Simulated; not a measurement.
# CaF2 (Fluorite, Fm-3m): lattice thermal conductivity

Aim: the lattice thermal conductivity of CaF2 (Fluorite) against temperature, and which phonons carry it.

What experiment has found for this phase:
- thermal conductivity 9.76 W/m/K near room temperature (given in “Predicting the lattice thermal conductivity of solids by solving the Boltzmann transport equation: AFLOW - AAPL an automated, accurate and efficient framework”, 2017, arXiv:1611.05481)

Method: DFT LDA, scalar-relativistic, plane waves, PAW.

### 1. Starting point

It takes space group Fm-3m (No. 225, cubic). Conventional cell: a = 5.462 Å, b = 5.462 Å, c = 5.462 Å, α = 90.00°, β = 90.00°, γ = 90.00°. Ca has 8 F at 2.37 Å nearest. F has 4 Ca at 2.37 Å nearest. Farther neighbours and most contacts between anions are not listed.

### 2. A first coarse run

Before spending time, one coarse run tells the gap and the pressure of the starting cell.

input.yaml reads:

```yaml
crystal:
  lattice:
    - [0.0, 2.731, 2.731]
    - [2.731, 0.0, 2.731]
    - [2.731, 2.731, 0.0]
  atoms:
    - { symbol: Ca, position: [0.0, 0.0, 0.0] }
    - { symbol: F, position: [0.25, 0.25, 0.25] }
    - { symbol: F, position: [0.75, 0.75, 0.75] }
kpoints:
  mp_grid: { grid: [6, 6, 6] }
hamiltonian:
  xc: lda
scf:
  occupations: { method: gaussian, width: 0.1 }
output:
  forces: true
  stress: true
  eigenvalues: true
```

Started as:

```sh
$ dft run input.yaml --threads 18 --pin off --max-ram 92160MiB --backend cuda --events-out ev --progress --plain --runs-dir out
```

Numbers of over 12 decimals in the logs are rounded to 6 here.

The program printed:

```text
Engine: dft, aarch64-unknown-linux-gnu
Pseudopotentials: kind: paw
Pseudopotential: Ca, paw, valence charge 10, recommended cutoff 420 eV (normal), Ca.paw
Pseudopotential: F, paw, valence charge 7, recommended cutoff 420 eV (normal), F.paw
Functional definition: SPW92
  exchange = slater_x
  correlation = pw_c
device memory: the entry about to start is reckoned to put 0.7 GiB on a device that reports 182.5 GiB free
GPU FFT provider: cuFFT
GPU libraries: cuBLAS 13.8.1, cuFFT 12.4.0, cuSOLVER 12.3.2
GPU matrix products: emulated (plane waves: as basis.precision tells), large ones in fixed point in workspaces of 1.00 GiB
Crystal: 3 atoms, lattice volume = 40.738 Å³
Basis set: ecut = 420 eV, 821 PW (Γ)
Bands: 16, of which v1, the nominal top of the filled ones, is band 12 counted from 1 (11 counted from 0)
Symmetry: 48 space group operations
Space group: Fm-3m (ITA 225), of the structure as read, at distance tolerance 3.4e-5 Å
k-points: 16 of 216
Non-local potential: Ca, projectors of the file, l = 0: 3, l = 1: 2, l = 2: 2
Non-local potential: F, projectors of the file, l = 0: 2, l = 1: 2, l = 2: 1
PAW form: soft (Blöchl's): semilocal exchange-correlation on the pseudo side does not see the compensation charge
PAW frozen core: Ca, regenerated for the run's functional, and the local potential with it (the file was generated under x = pbe(κ = 0.804, μ = 0.219515), c = pbe(β = 0.066725))
PAW frozen core: F, regenerated for the run's functional, and the local potential with it (the file was generated under x = pbe(κ = 0.804, μ = 0.219515), c = pbe(β = 0.066725))
PAW one-centre angular grid: Ca, 110 points (default); XC on 64 Gauss nodes
PAW one-centre angular grid: F, 110 points (default); XC on 64 Gauss nodes
Initial density: superposition of atomic densities (neutral atoms: chi_scale 0, normalization atom), corrected by the library's trained network
Initial wavefunctions: pseudopotential atomic-orbital guess
GPU buffer pool allocated for 19683 grid points (all kernels)
GPU transforms: local potential and band sums: pruned to the plane-wave sphere, on 25×25×25
Functional: x = slater, c = lda
SCF iter   1: F=—  HF=-3366.626224 eV  |F-HF|=—  |Δ(HF+E_count)|=         —  Δρ=1.95e-2  dr2=1.12e-1  ethr=1.77e-3  ⟨swp⟩=6.1  Hψ=1468  notcnv=0
preconditioner: auto → none  [insulator: Δε(μ)=6.639 eV  Ē_g=17.980 eV  σ=0.100 eV  W_gap=1.00  n_scr=14 (ndim 8)  ℏωp=27.3 eV  f_vac=0.118  D(μ)=0.00/eV (n_scr^D=0)  ε∞_Penn≈3.3]
SCF iter   2: F=—  HF=-3366.599719 eV  |F-HF|=—  |Δ(HF+E_count)|=   2.65e-2  Δρ=1.09e-2  dr2=2.38e-2  ethr=4.66e-4  ⟨swp⟩=2.1  Hψ=611  notcnv=0
SCF iter   3: F=—  HF=-3366.592240 eV  |F-HF|=—  |Δ(HF+E_count)|=   7.48e-3  Δρ=1.97e-3  dr2=7.86e-4  ethr=9.90e-5  ⟨swp⟩=2.0  Hψ=424  notcnv=0
SCF iter   4: F=—  HF=-3366.592002 eV  |F-HF|=—  |Δ(HF+E_count)|=   2.38e-4  Δρ=4.36e-4  dr2=2.11e-5  ethr=3.28e-6  ⟨swp⟩=2.0  Hψ=428  notcnv=0
SCF iter   5: F=—  HF=-3366.591931 eV  |F-HF|=—  |Δ(HF+E_count)|=   7.09e-5  Δρ=3.08e-5  dr2=1.37e-7  ethr=8.81e-8  ⟨swp⟩=2.1  Hψ=369  notcnv=0
SCF iter   6: F=-3366.591931 eV  HF=-3366.591931 eV  |F-HF|=1.79e-9  |Δ(HF+E_count)|=   7.35e-9  Δρ=2.80e-6  dr2=2.26e-9  ethr=4.17e-10  ⟨swp⟩=5.1  Hψ=1290  notcnv=0
SCF 1 converged in 6 iterations: F = -3366.591931 eV  dr2 = 2.26e-9
  greatest PAW one-centre occupation: 0.996 electrons in one spin orbital (limit 2), on the Ca atom at site 0 (counted from 0), in its partial waves of l = 0
SCF converged after 6 iterations
Free energy (F): -3366.591931 eV
Harris-Foulkes:  -3366.591931 eV  (|F-HF|=1.79e-9)
Internal energy: -3366.591931 eV  (E = F + TS)
E sigma→0 (E₀):  -3366.591931 eV
Fermi energy:    6.353898 eV
--- Per-component energies (eV) ---
  E_band       = -193.090500
  E_kinetic    = 688.886178
  E_local      = -1787.313994  (includes V_loc(G=0)·N_el)
  E_nonlocal   = 218.035445
  E_hartree    = 630.499202
  E_xc         = -292.599887
  E_vxc        = -373.773583  (∫ρ·V_xc dr)
  E_paw        = -1191.222202  (= ΣΔE_a)
  E_vpaw       = -199.925531  (= ΣTr[D̂ρ^β])
  E_aug_tail   = 0.004021  (compensation charges beyond the density's cutoff)
  E_ewald      = -1633.390363
  E_core_change = 0.509669  (= ΣΔE_core)
  E_smearing   = -0.000000  (= −TS)
  E_closure    = -0.000000  (closes the sum)
  Σ components = -3366.591931   (vs F -3366.591931, Δ=0.00e0)
--- Forces (eV/Å), atoms counted from 1 ---
  atom   1  Ca    -0.00000000    -0.00000000    -0.00000000
  atom   2  F      0.00000000    -0.00000000     0.00000000
  atom   3  F      0.00000000     0.00000000    -0.00000000
  max |Σ_I F_I| component: 9.25e-18 eV/Å
--- Stress (GPa, compression-positive) ---
       -6.452573      -0.000000       0.000000
       -0.000000      -6.452573      -0.000000
       -0.000000      -0.000000      -6.452573
  P = ⅓ Tr σ = -6.4526 GPa (-64.526 kbar)
--- Band table (eV; the first three rows and the last of 16) ---
  k-point 0: bands = [... 8 lower, 0.7286, 2.6314, 2.6314, 2.6314, 9.8157, 11.9369, 11.9369, 14.0858]
  k-point 1: bands = [... 8 lower, 0.9525, 2.3168, 2.5039, 2.5039, 10.4972, 11.9931, 11.9931, 13.8407]
  k-point 2: bands = [... 8 lower, 1.3810, 1.8090, 2.2216, 2.2216, 11.7575, 12.1036, 12.1036, 13.5616]
  k-point 15: bands = [... 8 lower, 1.5100, 2.1624, 2.5775, 2.8277, 11.0086, 12.5047, 12.6530, 13.0878]
```

It took 1.3 s on 1 × NVIDIA GB200 with 18 threads of Arm Neoverse V2, shared host; peak memory 0.95 GiB; 1.8 s of CPU time.

Numbers from this step:

| Item | Value |
| --- | --- |
| pressure | -6.453 GPa |
| gap on the k-mesh | 6.925 eV |
| volume per atom | 13.58 Å³/atom |

The start is under -6.5 GPa at this level and looks like an insulator or semiconductor on this mesh.

### 3. Finding the static equilibrium

The vibrations must be taken about the equilibrium of this functional, not about the starting cell, so the structure is relaxed.

input.yaml, the sections that differ from step 2:

```yaml
kpoints:
  mp_grid: { grid: [8, 8, 8] }
scf:
  occupations: { method: gaussian, width: 0.02 }
relax:
  adjacent_minimum: "off"
  f_tol: 0.005
  max_steps: 80
  cell: { stress_tol: 0.05 }
# crystal, hamiltonian, output: as in step 2
```

The program printed:

```text
[...]
Crystal: 3 atoms, lattice volume = 40.738 Å³
Basis set: ecut = 420 eV, 821 PW (Γ)
Bands: 16, of which v1, the nominal top of the filled ones, is band 12 counted from 1 (11 counted from 0)
Symmetry: 48 space group operations
[...]
k-points: 29 of 512
[...]
SCF iter   1: F=—  HF=-3366.626168 eV  |F-HF|=—  |Δ(HF+E_count)|=         —  Δρ=1.95e-2  dr2=1.12e-1  ethr=1.77e-3  ⟨swp⟩=6.9  Hψ=2823  notcnv=0
[...]
SCF iter   2: F=—  HF=-3366.599587 eV  |F-HF|=—  |Δ(HF+E_count)|=   2.66e-2  Δρ=1.09e-2  dr2=2.35e-2  ethr=4.65e-4  ⟨swp⟩=2.0  Hψ=1107  notcnv=0
[...]
SCF iter   6: F=-3366.591874 eV  HF=-3366.591874 eV  |F-HF|=2.98e-9  |Δ(HF+E_count)|=   7.76e-9  Δρ=3.45e-6  dr2=3.42e-9  ethr=4.17e-10  ⟨swp⟩=5.1  Hψ=2341  notcnv=0
SCF 1 converged in 6 iterations: F = -3366.591874 eV  dr2 = 3.42e-9
[...]
relax step   1: F+E_penalty+E_count = -3366.59187441 eV  Δ(F+E_penalty+E_count) = +0.000e0 eV  max|allowed force component| = 6.168e-18 eV/Å  Δτ_max = 0.0000 Å  P = -6.453 GPa  Ω = 40.738 Å³  (6 SCF iters, dr2 threshold 1.00e-7 eV, accepted)
[...]
Crystal: 3 atoms, lattice volume = 38.194 Å³
Basis set: ecut = 420 eV, 725 PW (Γ)
[...]
iter 1 solved again at ethr=6.03e-5 eV; its pass at ethr=3.10e-3 eV (dr2=1.45e-2 eV) is discarded
[...]
SCF iter   2: F=—  HF=-3366.664618 eV  |F-HF|=—  |Δ(HF+E_count)|=   5.57e-3  Δρ=3.79e-3  dr2=2.77e-3  ethr=6.03e-5  ⟨swp⟩=2.9  Hψ=1010  notcnv=0
[...]
SCF iter   6: F=-3366.663766 eV  HF=-3366.663766 eV  |F-HF|=2.97e-9  |Δ(HF+E_count)|=   1.31e-7  Δρ=3.19e-6  dr2=3.16e-9  ethr=9.76e-10  ⟨swp⟩=1.9  Hψ=1482  notcnv=0
SCF 2 converged in 6 iterations: F = -3366.663766 eV  dr2 = 3.16e-9
relax step   2: F+E_penalty+E_count = -3366.66376599 eV  Δ(F+E_penalty+E_count) = -7.189e-2 eV  max|allowed force component| = 1.850e-17 eV/Å  Δτ_max = 0.0000 Å  P = -0.613 GPa  Ω = 38.194 Å³  energy of the carried Pulay correction = +1.343e-2 eV  (6 SCF iters, dr2 threshold 3.00e-7 eV, accepted)
[...]
Crystal: 3 atoms, lattice volume = 37.945 Å³
[...]
SCF 3 converged in 4 iterations: F = -3366.665556 eV  dr2 = 2.36e-7
relax step   3: F+E_penalty+E_count = -3366.66555644 eV  Δ(F+E_penalty+E_count) = -1.790e-3 eV  max|allowed force component| = 4.549e-17 eV/Å  Δτ_max = 0.0000 Å  P = +0.062 GPa  Ω = 37.945 Å³  energy of the carried Pulay correction = +1.479e-2 eV  (4 SCF iters, dr2 threshold 3.00e-7 eV, accepted)
[...]
relax step   4: F+E_penalty+E_count = -3366.66543724 eV  Δ(F+E_penalty+E_count) = +1.192e-4 eV  max|allowed force component| = 3.392e-17 eV/Å  Δτ_max = 0.0000 Å  P = +0.000 GPa  Ω = 37.968 Å³  energy of the carried Pulay correction = +1.467e-2 eV  (4 SCF iters, dr2 threshold 9.47e-9 eV, accepted)
[...]
relax step   5: F+E_penalty+E_count = -3366.65555058 eV  Δ(F+E_penalty+E_count) = +9.887e-3 eV  max|allowed force component| = 4.395e-17 eV/Å  Δτ_max = 0.0000 Å  P = -0.528 GPa  Ω = 37.968 Å³  stress off target by 5.28e-1 GPa  SCF on the basis re-selected at this cell (its energy is not comparable with the rows above)  (6 SCF iters)
[...]
relax step   6: F+E_penalty+E_count = -3366.65691778 eV  Δ(F+E_penalty+E_count) = -1.367e-3 eV  max|allowed force component| = 2.544e-17 eV/Å  Δτ_max = 0.0000 Å  P = +0.016 GPa  Ω = 37.773 Å³  energy of the carried Pulay correction = +1.056e-3 eV  (4 SCF iters, dr2 threshold 3.00e-7 eV, accepted)
[...]
SCF iter   1: F=—  HF=-3366.656065 eV  |F-HF|=—  |Δ(HF+E_count)|=         —  Δρ=4.91e-5  dr2=2.06e-7  ethr=2.16e-7  ⟨swp⟩=3.0  Hψ=4025  notcnv=0
[...]
SCF iter   2: F=—  HF=-3366.656054 eV  |F-HF|=—  |Δ(HF+E_count)|=   1.15e-5  Δρ=2.12e-5  dr2=5.97e-8  ethr=8.60e-10  ⟨swp⟩=2.0  Hψ=783  notcnv=0
[...]
SCF iter   5: F=-3366.656054 eV  HF=-3366.656054 eV  |F-HF|=4.09e-12  |Δ(HF+E_count)|=  4.55e-11  Δρ=2.76e-7  dr2=7.02e-12  ethr=1.00e-12  ⟨swp⟩=5.5  Hψ=1960  notcnv=0
SCF 7 converged in 5 iterations: F = -3366.656054 eV  dr2 = 7.02e-12
relax step   7: F+E_penalty+E_count = -3366.65605377 eV  Δ(F+E_penalty+E_count) = +8.640e-4 eV  max|allowed force component| = 1.696e-17 eV/Å  Δτ_max = 0.0000 Å  P = -0.014 GPa  Ω = 37.773 Å³  stress off target by 1.44e-2 GPa  SCF on the basis re-selected at this cell (its energy is not comparable with the rows above)  (5 SCF iters)
basis re-selected at this cell: Δ(F+E_penalty+E_count) = +8.640e-4 eV, ΔP = -0.031 GPa vs the last step (what re-selecting the basis moved, of the pressure what is left beyond the Pulay correction that the steps carried, after the strain that the cell walked since its last selection, with what the two solves' SCF thresholds leave and, on support functions, any second-order correction that the steps lacked; it is no m [...]
SCF converged after 5 iterations
Free energy (F): -3366.656054 eV
[...]
Internal energy: -3366.656054 eV  (E = F + TS)
E sigma→0 (E₀):  -3366.656054 eV
Fermi energy:    7.343443 eV
[...]
--- Stress (GPa, compression-positive) ---
       -0.014408      -0.000000      -0.000000
       -0.000000      -0.014408      -0.000000
       -0.000000      -0.000000      -0.014408
  P = ⅓ Tr σ = -0.0144 GPa (-0.144 kbar)
--- Band table (eV; the first three rows and the last of 29) ---
  k-point 0: bands = [... 8 lower, 1.2400, 3.3821, 3.3821, 3.3821, 11.0337, 12.9762, 12.9762, 15.4554]
  k-point 1: bands = [... 8 lower, 1.3979, 3.1770, 3.3001, 3.3001, 11.4520, 13.0179, 13.0179, 15.2835]
  k-point 2: bands = [... 8 lower, 1.7685, 2.7503, 3.0965, 3.0965, 12.3735, 13.1149, 13.1149, 15.0017]
  k-point 28: bands = [... 8 lower, 2.5109, 2.5109, 3.3296, 3.5501, 12.0929, 13.6721, 13.9737, 13.9737]
--- Relaxed structure (5 steps of the walk, 5 accepted, 2 SCFs on fresh bases) ---
  F+E_penalty+E_count = -3366.65605377 eV   max|allowed force component| = 1.696e-17 eV/Å   (the final SCF, on the basis selected at the relaxed cell)
  cell:  # Å, volume = 37.7734 Å³
    - [0, 2.663087, 2.663087]
    - [2.663087, 0, 2.663087]
    - [2.663087, 2.663087, 0]
  atoms:
    - { symbol: Ca, position: [0, 0, 0] }
    - { symbol: F, position: [0.25, 0.25, 0.25] }
    - { symbol: F, position: [0.75, 0.75, 0.75] }
```

Wall time 3.6 s (1 × NVIDIA GB200 with 18 threads); peak memory 0.98 GiB.

Relaxation path:

| step | energy less that of the first step (eV) | largest force component (eV/Å) | pressure (GPa) | volume (Å³) |
| --- | --- | --- | --- | --- |
| 1 | 0.0000 | 0.0000 | -6.45 | 40.74 |
| 2 | -0.0719 | 0.0000 | -0.61 | 38.19 |
| 3 | -0.0737 | 0.0000 | 0.06 | 37.95 |
| 4 | -0.0736 | 0.0000 | 0.00 | 37.97 |
| 5 | -0.0637 | 0.0000 | -0.53 | 37.97 |
| 6 | -0.0650 | 0.0000 | 0.02 | 37.77 |
| 7* | -0.0642 | 0.0000 | -0.01 | 37.77 |

Relaxation steps marked * repeat the geometry before them on a plane-wave basis chosen anew for their cell, so energy and pressure can jump there. The log counts 2 steps on a newly chosen plane-wave basis, not all of them marked here; energy and pressure can jump at such steps.

Forces are held to the 48 operations that the run works with; a distortion that breaks them can't arise in this run.

| conventional cell, symmetrised | before | after | change |
| --- | --- | --- | --- |
| a (Å) | 5.462 | 5.326 | -2.5 % |
| b (Å) | 5.462 | 5.326 | -2.5 % |
| c (Å) | 5.462 | 5.326 | -2.5 % |
| volume (Å³/atom) | 13.58 | 12.59 | -7.3 % |

The relaxed structure:

```xyz
3
Lattice="0.0000 2.6631 2.6631 2.6631 0.0000 2.6631 2.6631 2.6631 0.0000" Properties=species:S:1:pos:R:3 pbc="T T T"
Ca    0.0000    0.0000    0.0000
F     1.3315    1.3315    1.3315
F     3.9946    3.9946    3.9946
```

Numbers from this step:

- pressure: -0.01441 GPa
- gap on the k-mesh: 7.381 eV
- volume per atom: 12.59 Å³/atom

The relaxation ends with a pressure of -0.01 GPa.

### 4. Tight relaxation

The thresholds are tightened for a last relaxation ahead of the phonons, and where mesh or smearing change with them the cell follows.

input.yaml, the sections that differ from step 3:

```yaml
crystal:
  lattice:
    - [0.0, 2.6630867624, 2.6630867624]
    - [2.6630867624, 0.0, 2.6630867624]
    - [2.6630867624, 2.6630867624, 0.0]
  atoms:
    - { symbol: Ca, position: [0.0, 0.0, 0.0] }
    - { symbol: F, position: [0.25, 0.25, 0.25] }
    - { symbol: F, position: [0.75, 0.75, 0.75] }
scf:
  occupations: { method: fixed }
relax:
  adjacent_minimum: "off"
  f_tol: 0.001
  max_steps: 60
  cell: { stress_tol: 0.01 }
# kpoints, hamiltonian, output: as in step 3
```

The program printed:

```text
[...]
GPU FFT provider: cuFFT
GPU libraries: cuBLAS 13.8.1, cuFFT 12.4.0, cuSOLVER 12.3.2
[...]
Crystal: 3 atoms, lattice volume = 37.773 Å³
Basis set: ecut = 420 eV, 725 PW (Γ)
Bands: 16, of which v1, the nominal top of the filled ones, is band 12 counted from 1 (11 counted from 0)
Symmetry: 48 space group operations
[...]
k-points: 29 of 512
[...]
k-point 28: bands = [... 8 lower, 2.5119, 2.5119, 3.3307, 3.5512, 12.0944, 13.6738, 13.9756, 13.9756]
--- Relaxed structure (2 steps of the walk, 2 accepted, 1 SCFs on fresh bases) ---
[...]
cell:  # Å, volume = 37.7693 Å³
    - [0, 2.662991, 2.662991]
    - [2.662991, 0, 2.662991]
    - [2.662991, 2.662991, 0]
  atoms:
    - { symbol: Ca, position: [0, 0, 0] }
    - { symbol: F, position: [0.25, 0.25, 0.25] }
    - { symbol: F, position: [0.75, 0.75, 0.75] }
[key lines of the parts left out:]
SCF converged after 5 iterations
Free energy (F): -3366.656076 eV
Fermi energy:    3.654223 eV
P = ⅓ Tr σ = -0.0034 GPa (-0.034 kbar)
```

The job ended after 2.1 s (1 × NVIDIA GB200 with 18 threads; peak memory 0.98 GiB; 3.2 s of CPU time).

Little changed from the start: no atom moved by 0.005 Å and no cell edge by 0.1 %.

Numbers from this step:

```yaml
pressure: -0.003387 GPa
```

The residual pressure is -0.0034 GPa, small enough for phonons.

### 5. An input with a fault

This input was changed on purpose, to see how the program answers.

input.yaml reads:

```yaml
crystal:
  lattice:
    - [0.0, 2.6629909465, 2.6629909465]
    - [2.6629909465, 0.0, 2.6629909465]
    - [2.6629909465, 2.6629909465, 0.0]
  atoms:
    - { symbol: Ca, position: [0.0, 0.0, 0.0] }
    - { symbol: F, position: [0.25, 0.25, 0.25] }
    - { symbol: F, position: [0.75, 0.75, 0.75] }
kpoints:
  mp_grid: { grid: [6, 6, 6] }
hamiltonian:
  xc: lda
scf:
  occupations: { method: fixed }
  max_iter: 50
output:
  eigenvalues: true
phonons:
  supercell: [2, 2, 2]
  dielectric: false
  third_order: { supercell: [2, 2, 2], pair_cutoff: 2.456 }
  lattice_thermal_conductivity:
    qmesh: [11, 11, 11]
    temperatures: [300]
    isotope_mass_variance: [{ species: Ca, variance: 0.0002976 }, { species: F, variance: 0.0 }]
    delta_function: { method: gaussian }
```

The program printed:

```text
Error: invalid value for `phonons.lattice_thermal_conductivity.delta_function.standard_deviation`: required by method: gaussian — the width has no default, since the result must be converged in it; set standard_deviation (e.g. 0.4 meV), or use method: tetrahedron, which has no width
```

The job ended after 0.02 s (18 threads; peak memory 0.035 GiB).

The program refused the input before any cycle.

The program's message: “Error: invalid value for `phonons.lattice_thermal_conductivity.delta_function.standard_deviation`: required by method: gaussian — the width has no default, since the result must be converged in it; se …”

The fault put into the input: a Gaussian without its width.

(Part 1 of 2 ends here.)

[Logs are printed without paths, hosts, clocks, repeated set-up lines and the standing remarks that a program may print on its own settings, such as how far it seeks lower states.]

[Hosts, paths, dates, database ids (printed as entryN), source tags and the programs' standing remarks are cut or masked in the printed files.]

[A step with changed settings may run another functional than the one named; its input shows which.]
